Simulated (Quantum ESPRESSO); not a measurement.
## SiC (Moissanite 3C): Raman and infrared activity

Which lines does SiC (Moissanite 3C) show in Raman and infrared spectra?

Method: DFT LDA, scalar-relativistic, plane waves, PseudoDojo norm-conserving pseudopotentials, in Quantum ESPRESSO 8.0 development, patched.

**What experiment says.**

“On melting of silicon carbide under pressure” (2012, arxiv:1210.3244) quotes from earlier work for SiC, 3C polytype (zincblende) (single crystals from silicon oxide and carbon black reaction at 2800 K, annealed in air): lattice constant a (a of cubic 3C-SiC starting crystals) 4.357 Å [Starting-material characterisation; no method, uncertainty or temperature given].

“Insight into the structural, elastic and electronic properties of a new orthorhombic 6O-SiC polytype” (2020, pmc:7200658) quotes from earlier work for SiC, cubic 3C zincblende (literature value): band gap (indirect gap) 2.4 eV [literature value; measurement temperature and method not stated].

For SiC, 3C (beta, cubic zinc blende) (literature average; scatter up to 0.2), “Infrared properties of SiC particles” (1999, arxiv:astro-ph/9903031) quotes earlier work: ε∞ (high-frequency dielectric constant) 6.49 [average of published experimental values; polytype label garbled in the row, 3C inferred …].

“The effects of helium, strontium, and silver triple ions implanted into SiC” (2023, pmc:10585298) reports for SiC, zincblende 3C (polycrystalline, some 6H present), by Raman spectroscopy, 532 nm (un-implanted polycrystalline wafer, mainly 3C with some 6H): Raman mode (TO, upper component of the split transverse peak) about 794.3 cm⁻¹ [polycrystalline mixed 3C/6H wafer; TO peak is split, unlike ideal 3C].

For SiC, 3C (zinc blende) (high-purity CVD 3C-SiC wafer, 292 K), “Optical properties of silicon carbide for astrophysical applications I. New laboratory infrared reflectance spectra and optical constants” (2008, arxiv:0803.1210) gives, by FTIR reflectance, classical dispersion analysis: infrared mode (TO at Gamma) about 797.5 cm⁻¹ [TO position from reflectance band and dispersion fit; imperfect surface polish].

**1. Starting point**

The structure is cubic, space group F-43m (No. 216). Conventional cell: a = 4.358 Å, b = 4.358 Å, c = 4.358 Å, α = 90.00°, β = 90.00°, γ = 90.00°. Nearest to Si lie 4 C at 1.89 Å. Nearest to C lie 4 Si at 1.89 Å. Farther neighbours are not listed.

**2. A probe with smearing**

A cheap run with smearing and empty bands tells whether the crystal has a gap, which decides between fixed occupations and smearing later on.

File probe.in:

```
&control
   calculation = 'scf'
   prefix = 'x'
   outdir = './tmp'
   pseudo_dir = './pseudo'
   tprnfor = .true.
   tstress = .true.
   verbosity = 'high'
/
&system
   ibrav = 2
   celldm(1) = 8.23542645
   nat = 2
   ntyp = 2
   ecutwfc = 82.0
   occupations = 'smearing'
   smearing = 'gaussian'
   degauss = 0.01
/
&electrons
   conv_thr = 1.0d-07
   mixing_beta = 0.7
   electron_maxstep = 100
/
ATOMIC_SPECIES
 Si     28.0850  Si.upf
 C      12.0110  C.upf
ATOMIC_POSITIONS crystal
 Si     0.000000000   0.000000000   0.000000000
 C      0.250000000   0.250000000   0.250000000
K_POINTS automatic
 8 8 8 0 0 0
```

Launch:

```bash
$ OMP_NUM_THREADS=1 mpirun -n 4 pw.x -nk 4 -in probe.in > probe.out
```

What it wrote:

```text
[banners, grids, parts of the stress and lines that vanish by symmetry left out]
Program PWSCF v.8.0dev
     bravais-lattice index     =            2
     lattice parameter (alat)  =       8.2354  a.u.
[...]
kinetic-energy cutoff     =      82.0000  Ry
     charge density cutoff     =     328.0000  Ry
     scf convergence threshold =      1.0E-07
[...]
Exchange-correlation= SLA-PW-NOGX-NOGC
                           (   1   4   0   0   0   0   0)
[...]
24 Sym. Ops. (no inversion) found
[...]
(     0          1          0      )
                  (     0          0          1      )
[...]
(  0.0000000  1.0000000  0.0000000 )
                  (  0.0000000  0.0000000  1.0000000 )
[...]
(     1          0         -1      )
                  (     0          0         -1      )
[...]
(  0.0000000  1.0000000  0.0000000 )
[...]
(    -1          0          1      )
                  (    -1          0          0      )
[...]
(  0.0000000  0.0000000  1.0000000 )
                  (  0.0000000 -1.0000000  0.0000000 )
[...]
number of k points=    29  Gaussian smearing, width (Ry)=  0.0100
[...]
End of self-consistent calculation
[...]
the Fermi energy is     9.9920 ev
!    total energy              =     -20.63318244 Ry
[...]
convergence has been achieved in   8 iterations
[...]
atom    1 type  1   force =     0.00000000   -0.00000000    0.00000000
     atom    2 type  2   force =     0.00000000    0.00000000    0.00000000
[...]
Total force =     0.000000     Total SCF correction =     0.000000
[...]
total   stress  (Ry/bohr**3)                   (kbar)     P=      -49.53
[...]
XML data file, charge density, pseudopotentials, collected wavefunctions

   JOB DONE.
```

It took 3.9 s on 4 MPI ranks of Intel Xeon at 2.70GHz, shared host.

This step gave:

```yaml
volume_per_atom: 10.35 Å³
pressure: -4.953 GPa
gap_on_the_k_mesh: 1.328 eV
```

A gap of 1.3 eV opens on this mesh, so the crystal is taken as an insulator; the start stands at -5.0 GPa.

**3. Relaxation**

The relaxation runs at a cutoff a fifth above that of the response, since stress converges more slowly with the basis than frequencies do. Forces and stress are brought to rest with tight thresholds.

File relax.in:

```
&control
   calculation = 'vc-relax'
   prefix = 'x'
   outdir = './tmp'
   pseudo_dir = './pseudo'
   tprnfor = .true.
   tstress = .true.
   forc_conv_thr = 2.0d-05
   etot_conv_thr = 1.0d-07
   nstep = 40
/
&system
   ibrav = 2
   celldm(1) = 8.23542645
   nat = 2
   ntyp = 2
   ecutwfc = 98
   occupations = 'fixed'
   nbnd = 6
/
&electrons
   conv_thr = 1.0d-11
   mixing_beta = 0.7
   electron_maxstep = 100
/
&ions
/
&cell
   press_conv_thr = 0.2
/
ATOMIC_SPECIES
 Si     28.0850  Si.upf
 C      12.0110  C.upf
ATOMIC_POSITIONS crystal
 Si     0.000000000   0.000000000   0.000000000
 C      0.250000000   0.250000000   0.250000000
K_POINTS automatic
 10 10 10 0 0 0
```

Launch:

```bash
$ OMP_NUM_THREADS=1 mpirun -n 4 pw.x -nk 4 -in relax.in > relax.out
```

What it wrote:

```text
[banners, grids, parts of the stress and lines that vanish by symmetry left out]
[banner, memory and clock lines left out]
Program PWSCF v.8.0dev

[...]
kinetic-energy cutoff     =      98.0000  Ry
     charge density cutoff     =     392.0000  Ry
     scf convergence threshold =      1.0E-11
[...]
energy convergence thresh.=      1.0E-07
     force convergence thresh. =      2.0E-05
     press convergence thresh. =      2.0E-01
     Exchange-correlation= SLA-PW-NOGX-NOGC
                           (   1   4   0   0   0   0   0)
[...]
24 Sym. Ops. (no inversion) found
[...]
number of k points=    47
[...]
End of self-consistent calculation
[...]
highest occupied, lowest unoccupied level (ev):     9.2524   10.5812
!    total energy              =     -20.63330537 Ry
[...]
convergence has been achieved in  16 iterations
[...]
atom    1 type  1   force =     0.00000000    0.00000000    0.00000000
     atom    2 type  2   force =     0.00000000    0.00000000    0.00000000
     Total force =     0.000000     Total SCF correction =     0.000000
[...]
total   stress  (Ry/bohr**3)                   (kbar)     P=      -48.93
[...]
number of bfgs steps    =   0
[...]
CELL_PARAMETERS (alat=  8.23542645)
[...]
ATOMIC_POSITIONS (crystal)
Si               0.0000000000        0.0000000000        0.0000000000
C                0.2500000000        0.2500000000        0.2500000000
[...]
New effective cutoffs (rho, wfc):  397.75   99.64
[...]
End of self-consistent calculation
[...]
highest occupied, lowest unoccupied level (ev):     9.5684   10.8769
!    total energy              =     -20.63382119 Ry
[...]
convergence has been achieved in  10 iterations
[...]
atom    1 type  1   force =     0.00000000    0.00000000   -0.00000000
     atom    2 type  2   force =     0.00000000    0.00000000   -0.00000000
     Total force =     0.000000     Total SCF correction =     0.000000
[...]
total   stress  (Ry/bohr**3)                   (kbar)     P=        6.12
[...]
number of bfgs steps    =   1
[...]
CELL_PARAMETERS (alat=  8.23542645)
[...]
ATOMIC_POSITIONS (crystal)
Si              -0.0000000000        0.0000000000        0.0000000000
C                0.2500000000        0.2500000000        0.2500000000
[...]
New effective cutoffs (rho, wfc):  397.02   99.46
[...]
End of self-consistent calculation
[...]
highest occupied, lowest unoccupied level (ev):     9.5334   10.8441
!    total energy              =     -20.63382872 Ry
[...]
convergence has been achieved in  10 iterations
[...]
atom    1 type  1   force =     0.00000000    0.00000000   -0.00000000
     atom    2 type  2   force =     0.00000000    0.00000000    0.00000000
     Total force =     0.000000     Total SCF correction =     0.000000
[...]
total   stress  (Ry/bohr**3)                   (kbar)     P=       -0.20
[...]
number of bfgs steps    =   2
[...]
small trust_radius: resetting bfgs history
[...]
CELL_PARAMETERS (alat=  8.23542645)
[...]
ATOMIC_POSITIONS (crystal)
Si              -0.0000000000       -0.0000000000        0.0000000000
C                0.2500000000        0.2500000000        0.2500000000
[...]
New effective cutoffs (rho, wfc):  397.05   99.47
[...]
End of self-consistent calculation
[...]
highest occupied, lowest unoccupied level (ev):     9.5347   10.8453
!    total energy              =     -20.63382873 Ry
[...]
convergence has been achieved in   7 iterations
[...]
atom    1 type  1   force =     0.00000000    0.00000000   -0.00000000
     atom    2 type  2   force =     0.00000000    0.00000000    0.00000000
     Total force =     0.000000     Total SCF correction =     0.000000
[...]
total   stress  (Ry/bohr**3)                   (kbar)     P=        0.03
[...]
bfgs converged in   4 scf cycles and   3 bfgs steps
[...]
End of BFGS Geometry Optimization
     Final enthalpy           =     -20.6338287306 Ry
     File ./tmp/x.bfgs deleted, as requested
[...]
CELL_PARAMETERS (alat=  8.23542645)
[...]
ATOMIC_POSITIONS (crystal)
Si              -0.0000000000       -0.0000000000        0.0000000000
C                0.2500000000        0.2500000000        0.2500000000
[...]
Final scf calculation at the relaxed structure.
[...]
kinetic-energy cutoff     =      98.0000  Ry
     charge density cutoff     =     392.0000  Ry
     scf convergence threshold =      1.0E-13
[...]
press convergence thresh. =      2.0E-01
     Exchange-correlation= SLA-PW-NOGX-NOGC
                           (   1   4   0   0   0   0   0)
[...]
24 Sym. Ops. (no inversion) found
[...]
number of k points=    47
[...]
End of self-consistent calculation
[...]
highest occupied, lowest unoccupied level (ev):     9.5347   10.8453
!    total energy              =     -20.63382830 Ry
[...]
convergence has been achieved in  15 iterations
[...]
atom    1 type  1   force =    -0.00000000   -0.00000000   -0.00000000
     atom    2 type  2   force =    -0.00000000   -0.00000000    0.00000000
     Total force =     0.000000     Total SCF correction =     0.000000
[...]
total   stress  (Ry/bohr**3)                   (kbar)     P=        0.04
[...]
XML data file, charge density, pseudopotentials, collected wavefunctions
```

It took 25 s on 4 MPI ranks.

Step by step:

```
step  energy less that of the first step (eV)  largest force (eV/Å)  pressure (GPa)  volume (Å³)
   1                                   0.0000                0.0000           -4.89        20.69
   2                                  -0.0070                0.0000            0.61        20.18
   3                                  -0.0071                0.0000           -0.02        20.24
   4                                  -0.0071                0.0000            0.00        20.23
   5                                  -0.0071                0.0000            0.00        20.23
```

```
conventional cell, symmetrised  before  after  change
                         a (Å)   4.358  4.326  -0.7 %
                         b (Å)   4.358  4.326  -0.7 %
                         c (Å)   4.358  4.326  -0.7 %
              volume (Å³/atom)   10.35  10.12  -2.2 %
```

The relaxed structure:

```cif
data_structure
_symmetry_space_group_name_H-M 'P 1'
_symmetry_Int_Tables_number 1
_cell_length_a 3.0587
_cell_length_b 3.0587
_cell_length_c 3.0587
_cell_angle_alpha 60.000
_cell_angle_beta 60.000
_cell_angle_gamma 60.000
_cell_volume 20.23
loop_
_atom_site_label
_atom_site_type_symbol
_atom_site_fract_x
_atom_site_fract_y
_atom_site_fract_z
_atom_site_occupancy
Si1 Si 0.00000 0.00000 0.00000 1
C2 C 0.25000 0.25000 0.25000 1
```

The last row of the table of steps is pw.x's closing run on a basis chosen anew for the final cell, so its energy can jump.

Read from the output:

- volume per atom: 10.12 Å³
- pressure: 0.004 GPa
- gap on the k-mesh: 1.311 eV

The volume changes by -2.2 % from the cell with which this run began.

**4. Ground state**

The response is built on this ground state, so it is converged far tighter than an energy would need. With a gap, occupations are fixed, which also allows the response to an electric field.

File scf.in:

```
&control
   calculation = 'scf'
   prefix = 'x'
   outdir = './tmp'
   pseudo_dir = './pseudo'
   tprnfor = .true.
   tstress = .true.
/
&system
   ibrav = 2
   celldm(1) = 8.17417412
   nat = 2
   ntyp = 2
   ecutwfc = 82.0
   occupations = 'fixed'
   nbnd = 6
/
&electrons
   conv_thr = 1.0d-12
   mixing_beta = 0.7
   electron_maxstep = 100
/
ATOMIC_SPECIES
 Si     28.0850  Si.upf
 C      12.0110  C.upf
ATOMIC_POSITIONS crystal
 Si     0.000000000   0.000000000   0.000000000
 C      0.250000000   0.250000000   0.250000000
K_POINTS automatic
 12 12 12 0 0 0
```

Launch:

```bash
$ OMP_NUM_THREADS=1 mpirun -n 4 pw.x -nk 4 -in scf.in > scf.out
```

What it wrote:

```text
[banners, grids, parts of the stress and lines that vanish by symmetry left out]
[banner, memory and clock lines left out]
Program PWSCF v.8.0dev

[...]
kinetic-energy cutoff     =      82.0000  Ry
     charge density cutoff     =     328.0000  Ry
     scf convergence threshold =      1.0E-12
[...]
Exchange-correlation= SLA-PW-NOGX-NOGC
                           (   1   4   0   0   0   0   0)
[...]
24 Sym. Ops. (no inversion) found
[...]
number of k points=    72
[...]
c_bands:  1 eigenvalues not converged
[...]
End of self-consistent calculation
[...]
highest occupied, lowest unoccupied level (ev):     9.5347   10.8453
!    total energy              =     -20.63379391 Ry
[...]
convergence has been achieved in  17 iterations
[...]
atom    1 type  1   force =     0.00000000    0.00000000    0.00000000
     atom    2 type  2   force =     0.00000000   -0.00000000    0.00000000
     Total force =     0.000000     Total SCF correction =     0.000000
[...]
total   stress  (Ry/bohr**3)                   (kbar)     P=       -0.70
[...]
XML data file, charge density, pseudopotentials, collected wavefunctions
```

It took 8.7 s on 4 MPI ranks.

This step gave:

| Property | Result |
| --- | --- |
| pressure | -0.07000 GPa |

The cell stands at -0.070 GPa, close enough for phonons.

(Continued in part 2 of 3.)

[Host names and launcher messages were left out of these logs when they were recorded.]

[Logs are printed without paths, hosts, clocks, repeated set-up lines and the standing remarks that a program may print on its own settings, such as how far it seeks lower states.]

[Hosts, paths, dates, database ids (printed as entryN), source tags and the programs' standing remarks are cut or masked in the printed files.]
